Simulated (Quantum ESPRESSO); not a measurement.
**The (001) face of hcp Zr (6-atom slab): surface electronic structure**

Wanted: the bands by layer, the work function or ionisation potential, and valence spectra of the (001) face of hcp Zr (6-atom slab).

Program: Quantum ESPRESSO 7.5. Level of theory: DFT, PBEsol, plane waves, ultrasoft GBRV pseudopotentials, scalar-relativistic. Results are calculated unless marked as measured.

## (1) Set-up

It takes space group P6_3/mmc (No. 194, hexagonal). Conventional cell: a = 3.232 Å, b = 3.232 Å, c = 5.147 Å, α = 90.00°, β = 90.00°, γ = 120.00°. Zr has 12 Zr at 3.18 to 3.23 Å nearest.

## (2) The crystal that the slab is cut from

The crystal itself, as given and without relaxation, is the reference for what the surface changes.

scf.in

```
&control
  calculation = 'scf'
  prefix = 'pes'
  outdir = './tmp'
  pseudo_dir = './pp'
  tprnfor = .true.
  tstress = .true.
/
&system
  ibrav = 0
  nat = 2
  ntyp = 1
  ecutwfc = 40.0
  ecutrho = 200.0
  occupations = 'smearing'
  nbnd = 16
  smearing = 'fd'
  degauss = 0.00367
/
&electrons
  conv_thr = 1.2e-08
  mixing_beta = 0.5
  electron_maxstep = 120
/
ATOMIC_SPECIES
Zr 91.2240 zr_pbesol_v1.uspp.F.UPF
CELL_PARAMETERS angstrom
 3.232000000 0.000000000 0.000000000
 -1.616000000 2.798994105 0.000000000
 0.000000000 0.000000000 5.147000000
ATOMIC_POSITIONS crystal
Zr 0.666666667 0.333333333 0.750000000
Zr 0.333333333 0.666666667 0.250000000
K_POINTS automatic
12 12 6 0 0 0
```

On the command line:

```
OMP_NUM_THREADS=1 mpirun -n 4 pw.x -nk 4 -in scf.in > scf.out
```

Output:

```text
Program PWSCF v.7.5 starts

     This program is part of the open-source Quantum ESPRESSO suite
     for quantum simulation of materials; please cite
         "P. Giannozzi et al., J. Phys.:Condens. Matter 21 395502 (2009);
         "P. Giannozzi et al., J. Phys.:Condens. Matter 29 465901 (2017);
         "P. Giannozzi et al., J. Chem. Phys. 152 154105 (2020);
          URL
     in publications or presentations arising from this work. More details at

     Parallel version (MPI & OpenMP), running on       4 processor cores
     Number of MPI processes:                 4
     Threads/MPI process:                     1

     MPI processes distributed on     1 nodes
     136360 MiB available memory on the printing compute node when the environment starts

     Current dimensions of program PWSCF are:
     Max number of different atomic species (ntypx) = 10
     Max number of k-points (npk) =  40000
     Max angular momentum in pseudopotentials (lmaxx) =  4
     Message from routine setup:
     using ibrav=0 with symmetry is DISCOURAGED, use correct ibrav instead

     K-points division:     npool     =       4
     Subspace diagonalization in iterative solution of the eigenvalue problem:
     a serial algorithm will be used

     G-vector sticks info
     --------------------
     sticks:   dense  smooth     PW     G-vecs:    dense   smooth      PW
     Sum         511     421    121                15025    10707    1857

     Using Slab Decomposition

     bravais-lattice index     =            0
     lattice parameter (alat)  =       6.1076  a.u.
     unit-cell volume          =     314.2130 (a.u.)^3
     number of atoms/cell      =            2
     number of atomic types    =            1
     number of electrons       =        24.00
     number of Kohn-Sham states=           16
     kinetic-energy cutoff     =      40.0000  Ry
     charge density cutoff     =     200.0000  Ry
     scf convergence threshold =      1.2E-08
     mixing beta               =       0.5000
     number of iterations used =            8  plain     mixing
     Exchange-correlation= SLA  PW   PSX  PSC
                           (   1   4  10   8   0   0   0)

     celldm(1)=   6.107595  celldm(2)=   0.000000  celldm(3)=   0.000000
     celldm(4)=   0.000000  celldm(5)=   0.000000  celldm(6)=   0.000000

     crystal axes: (cart. coord. in units of alat)
               a(1) = (   1.000000   0.000000   0.000000 )
               a(2) = (  -0.500000   0.866025   0.000000 )
               a(3) = (   0.000000   0.000000   1.592512 )

     reciprocal axes: (cart. coord. in units 2 pi/alat)
               b(1) = (  1.000000  0.577350 -0.000000 )
               b(2) = (  0.000000  1.154701  0.000000 )
               b(3) = (  0.000000 -0.000000  0.627939 )

     PseudoPot. # 1 for Zr read from file:
     ./pp/zr_pbesol_v1.uspp.F.UPF
     Pseudo is Ultrasoft + core correction, Zval = 12.0
     Generated by new atomic code, or converted to UPF format
     Using radial grid of  887 points,  6 beta functions with:
                l(1) =   0
                l(2) =   0
                l(3) =   1
                l(4) =   1
                l(5) =   2
                l(6) =   2
     Q(r) pseudized with  6 coefficients,  rinner =    1.200   1.200   1.200
                                                       1.200   1.200

     atomic species   valence    mass     pseudopotential
     Zr               12.00    91.22400     Zr( 1.00)

     24 Sym. Ops., with inversion, found (12 have fractional translation)

   Cartesian axes

     site n.     atom                  positions (alat units)
         1        Zr     tau(   1) = (   0.5000000   0.2886751   1.1943843  )
         2        Zr     tau(   2) = (  -0.0000000   0.5773503   0.3981281  )

     number of k points=    76  Fermi-Dirac smearing, width (Ry)=  0.0037
                       cart. coord. in units 2pi/alat
        k(    1) = (   0.0000000   0.0000000   0.0000000), wk =   0.0023148
        k(    2) = (   0.0000000   0.0000000   0.1046564), wk =   0.0046296
        k(    3) = (   0.0000000   0.0000000   0.2093129), wk =   0.0046296
        k(    4) = (   0.0000000   0.0000000  -0.3139693), wk =   0.0023148
        k(    5) = (   0.0000000   0.0962250   0.0000000), wk =   0.0138889
        k(    6) = (   0.0000000   0.0962250   0.1046564), wk =   0.0277778
        k(    7) = (   0.0000000   0.0962250   0.2093129), wk =   0.0277778
        k(    8) = (   0.0000000   0.0962250  -0.3139693), wk =   0.0138889
        k(    9) = (   0.0000000   0.1924501   0.0000000), wk =   0.0138889
        k(   10) = (   0.0000000   0.1924501   0.1046564), wk =   0.0277778
        k(   11) = (   0.0000000   0.1924501   0.2093129), wk =   0.0277778
        k(   12) = (   0.0000000   0.1924501  -0.3139693), wk =   0.0138889
        k(   13) = (   0.0000000   0.2886751   0.0000000), wk =   0.0138889
        k(   14) = (   0.0000000   0.2886751   0.1046564), wk =   0.0277778
        k(   15) = (   0.0000000   0.2886751   0.2093129), wk =   0.0277778
        k(   16) = (   0.0000000   0.2886751  -0.3139693), wk =   0.0138889
[...]
k(   69) = (   0.2500000   0.5292377   0.0000000), wk =   0.0277778
        k(   70) = (   0.2500000   0.5292377   0.1046564), wk =   0.0555556
        k(   71) = (   0.2500000   0.5292377   0.2093129), wk =   0.0555556
        k(   72) = (   0.2500000   0.5292377  -0.3139693), wk =   0.0277778
        k(   73) = (   0.3333333   0.5773503   0.0000000), wk =   0.0046296
        k(   74) = (   0.3333333   0.5773503   0.1046564), wk =   0.0092593
        k(   75) = (   0.3333333   0.5773503   0.2093129), wk =   0.0092593
        k(   76) = (   0.3333333   0.5773503  -0.3139693), wk =   0.0046296

     Dense  grid:    15025 G-vectors     FFT dimensions: (  27,  27,  48)

     Smooth grid:    10707 G-vectors     FFT dimensions: (  25,  25,  40)

     Estimated max dynamical RAM per process >      28.65 MB

     Estimated total dynamical RAM >     103.59 MB

     Check: negative core charge=   -0.000002

     Initial potential from superposition of free atoms

     starting charge      23.9961, renormalised to      24.0000

     negative rho (up, down):  1.203E-01 0.000E+00
     Starting wfcs are   26 randomized atomic wfcs

     total cpu time spent up to now is        4.3 secs

     per-process dynamical memory:    21.3 Mb

     Self-consistent Calculation

     iteration #  1     ecut=    40.00 Ry     beta= 0.50
     Davidson diagonalization with overlap
     ethr =  1.00E-02,  avg # of iterations =  2.0

     Threshold (ethr) on eigenvalues was too large:
[...]
Davidson diagonalization with overlap
     ethr =  2.67E-08,  avg # of iterations =  3.9

     negative rho (up, down):  1.228E-01 0.000E+00

     total cpu time spent up to now is       16.1 secs

     total energy              =    -198.26138667 Ry
     estimated scf accuracy    <       0.00000439 Ry

     iteration #  6     ecut=    40.00 Ry     beta= 0.50
     Davidson diagonalization with overlap
     ethr =  1.83E-08,  avg # of iterations =  2.0

     negative rho (up, down):  1.227E-01 0.000E+00

     total cpu time spent up to now is       18.3 secs

     End of self-consistent calculation

          k = 0.0000 0.0000 0.0000 (  1363 PWs)   bands (ev):

   -34.7160 -34.5598 -13.2736 -12.3958 -12.3958 -12.2568 -12.2527 -12.2527
     8.3571  10.9869  14.8836  14.8836  15.0378  15.2086  15.5782  15.5782

          k = 0.0000 0.0000 0.1047 (  1345 PWs)   bands (ev):

   -34.7057 -34.5704 -13.2097 -12.3863 -12.3863 -12.3297 -12.2624 -12.2624
     8.5885  10.9641  14.7741  14.7741  14.8024  14.8604  15.4090  15.4090

          k = 0.0000 0.0000 0.2093 (  1328 PWs)   bands (ev):

   -34.6775 -34.5994 -13.0324 -12.5250 -12.3603 -12.3603 -12.2888 -12.2888
     9.2249  10.7343  14.1716  14.4387  14.6855  14.6855  15.0669  15.0669

          k = 0.0000 0.0000-0.3140 (  1316 PWs)   bands (ev):

   -34.6386 -34.6386 -12.7832 -12.7832 -12.3247 -12.3247 -12.3247 -12.3247
    10.0685  10.0685  14.0730  14.0730  14.7864  14.7864  14.7864  14.7864

          k = 0.0000 0.0962 0.0000 (  1351 PWs)   bands (ev):

   -34.7081 -34.5565 -13.2522 -12.4430 -12.4114 -12.3018 -12.2661 -12.2589
     8.5519  11.1650  14.4387  14.8174  15.0643  15.3510  15.4431  15.7477

          k = 0.0000 0.0962 0.1047 (  1335 PWs)   bands (ev):

   -34.6981 -34.5668 -13.1919 -12.4319 -12.4013 -12.3665 -12.2809 -12.2692
     8.7773  11.1483  14.3701  14.4430  14.9252  14.9744  15.4210  15.5578

          k = 0.0000 0.0962 0.2093 (  1329 PWs)   bands (ev):

   -34.6707 -34.5949 -13.0249 -12.5488 -12.4000 -12.3736 -12.3138 -12.2974
     9.4000  10.9184  13.8412  14.3722  14.5163  14.8232  15.1219  15.2119

          k = 0.0000 0.0962-0.3140 (  1336 PWs)   bands (ev):

   -34.6329 -34.6329 -12.7906 -12.7906 -12.3572 -12.3572 -12.3356 -12.3356
    10.2380  10.2380  13.8835  13.8835  14.7503  14.7503  14.9268  14.9269

          k = 0.0000 0.1925 0.0000 (  1343 PWs)   bands (ev):

[...]
k = 0.0000 0.1925 0.1047 (  1337 PWs)   bands (ev):

[...]
k = 0.0000 0.1925 0.2093 (  1324 PWs)   bands (ev):

[...]
k = 0.0000 0.1925-0.3140 (  1326 PWs)   bands (ev):

[...]
k = 0.0000 0.2887 0.0000 (  1341 PWs)   bands (ev):

[...]
k = 0.0000 0.2887 0.1047 (  1336 PWs)   bands (ev):

[...]
k = 0.0000 0.2887 0.2093 (  1340 PWs)   bands (ev):

[...]
k = 0.0000 0.2887-0.3140 (  1338 PWs)   bands (ev):

[...]
k = 0.0000 0.3849 0.0000 (  1340 PWs)   bands (ev):

[...]
k = 0.0000 0.3849 0.1047 (  1335 PWs)   bands (ev):

[...]
k = 0.0000 0.3849 0.2093 (  1345 PWs)   bands (ev):

[...]
k = 0.0000 0.3849-0.3140 (  1346 PWs)   bands (ev):

[...]
k = 0.0000 0.4811 0.0000 (  1330 PWs)   bands (ev):

[...]
k = 0.0000 0.4811-0.3140 (  1342 PWs)   bands (ev):

[...]
k = 0.0000-0.5774 0.0000 (  1336 PWs)   bands (ev):

[...]
k = 0.0000-0.5774 0.1047 (  1356 PWs)   bands (ev):

[...]
k = 0.0000-0.5774 0.2093 (  1358 PWs)   bands (ev):

[...]
k = 0.0000-0.5774-0.3140 (  1340 PWs)   bands (ev):

[...]
k = 0.0833 0.1443-0.3140 (  1328 PWs)   bands (ev):

[...]
k = 0.0833 0.2406-0.3140 (  1334 PWs)   bands (ev):

[...]
k = 0.0833 0.3368-0.3140 (  1340 PWs)   bands (ev):

[...]
k = 0.0833 0.4330-0.3140 (  1356 PWs)   bands (ev):

[...]
k = 0.0833 0.5292-0.3140 (  1344 PWs)   bands (ev):

[...]
k = 0.1667 0.2887-0.3140 (  1342 PWs)   bands (ev):

[...]
k = 0.1667 0.3849-0.3140 (  1352 PWs)   bands (ev):

[...]
k = 0.1667 0.4811-0.3140 (  1350 PWs)   bands (ev):

[...]
k = 0.1667 0.5774-0.3140 (  1348 PWs)   bands (ev):

[...]
k = 0.2500 0.4330 0.1047 (  1348 PWs)   bands (ev):

[...]
k = 0.2500 0.4330 0.2093 (  1350 PWs)   bands (ev):

[...]
k = 0.2500 0.4330-0.3140 (  1346 PWs)   bands (ev):

[...]
k = 0.2500 0.5292 0.0000 (  1348 PWs)   bands (ev):

[...]
k = 0.2500 0.5292 0.1047 (  1350 PWs)   bands (ev):

[...]
k = 0.2500 0.5292 0.2093 (  1351 PWs)   bands (ev):

[...]
k = 0.2500 0.5292-0.3140 (  1346 PWs)   bands (ev):

[...]
k = 0.3333 0.5774 0.0000 (  1362 PWs)   bands (ev):

   -34.5425 -34.5425 -12.9627 -12.8073 -12.8073 -12.6618 -12.6618 -12.6377
    11.9238  12.6713  12.6713  12.8925  14.2860  14.2860  15.8238  18.3554

          k = 0.3333 0.5774 0.1047 (  1353 PWs)   bands (ev):

   -34.5425 -34.5425 -12.9416 -12.9006 -12.9006 -12.6603 -12.5651 -12.5651
    12.0618  12.6525  12.6525  12.9073  14.1958  14.1958  15.7849  17.9980

          k = 0.3333 0.5774 0.2093 (  1356 PWs)   bands (ev):

   -34.5425 -34.5425 -13.0014 -13.0014 -12.8836 -12.7212 -12.4576 -12.4576
    12.4070  12.6038  12.6038  12.9036  14.0564  14.0564  15.7726  16.8524

          k = 0.3333 0.5774-0.3140 (  1356 PWs)   bands (ev):

   -34.5424 -34.5424 -13.0391 -13.0391 -12.8031 -12.8031 -12.4166 -12.4166
    12.5740  12.5740  12.7526  12.7526  14.0040  14.0040  16.0580  16.0580

     the Fermi energy is    14.0219 ev

!    total energy              =    -198.26138756 Ry
     estimated scf accuracy    <       0.00000001 Ry
     smearing contrib. (-TS)   =      -0.00129191 Ry
     internal energy E=F+TS    =    -198.26009566 Ry

     The total energy is F=E-TS. E is the sum of the following terms:
     one-electron contribution =     -35.98373730 Ry
     hartree contribution      =      27.15109878 Ry
     xc contribution           =     -35.29007652 Ry
     ewald contribution        =    -154.13738062 Ry

     convergence has been achieved in   6 iterations

     negative rho (up, down):  1.227E-01 0.000E+00

     Forces acting on atoms (cartesian axes, Ry/au):

     atom    1 type  1   force =    -0.00000000   -0.00000000    0.00000000
     atom    2 type  1   force =     0.00000000   -0.00000000    0.00000000

     Total force =     0.000000     Total SCF correction =     0.000000

     Computing stress (Cartesian axis) and pressure

     negative rho (up, down):  1.227E-01 0.000E+00
          total   stress  (Ry/bohr**3)                   (kbar)     P=      -32.66
  -0.00022917  -0.00000000   0.00000000          -33.71       -0.00        0.00
  -0.00000000  -0.00022917   0.00000000           -0.00      -33.71        0.00
   0.00000000   0.00000000  -0.00020762            0.00        0.00      -30.54

     XML data file, charge density, pseudopotentials, collected wavefunctions

     Called by init_run:

     Called by electrons:

     Called by c_bands:

     Called by *egterg:

     Called by h_psi:
                                        0.00s GPU  (     453 calls)

     General routines

     Parallel routines

=------------------------------------------------------------------------------=
   JOB DONE.
=------------------------------------------------------------------------------=
```

Elapsed: 23 s, on 4 MPI ranks of AMD EPYC (Zen 3), shared host; 56 s of CPU time.

This step gave:

* free energy: -2697.4836 eV
* Fermi energy: 14.02 eV
* pressure: -3.266 GPa

At this lattice the functional leaves a pressure of -3.3 GPa, which narrows the bands against the functional's own equilibrium.

The run ends at a pressure of -3.27 GPa.

(Part 1 of 5 ends here.)

[Logs are printed without paths, hosts, clocks, repeated set-up lines and the standing remarks that a program may print on its own settings, such as how far it seeks lower states.]

[Hosts, paths, dates, database ids (printed as entryN), source tags and the programs' standing remarks are cut or masked in the printed files.]

[Maps of the electrostatic potential energy from the unnamed code leave out the sawtooth potential of an applied field or a dipole correction, so their vacuum need not be flat; work functions include it.]
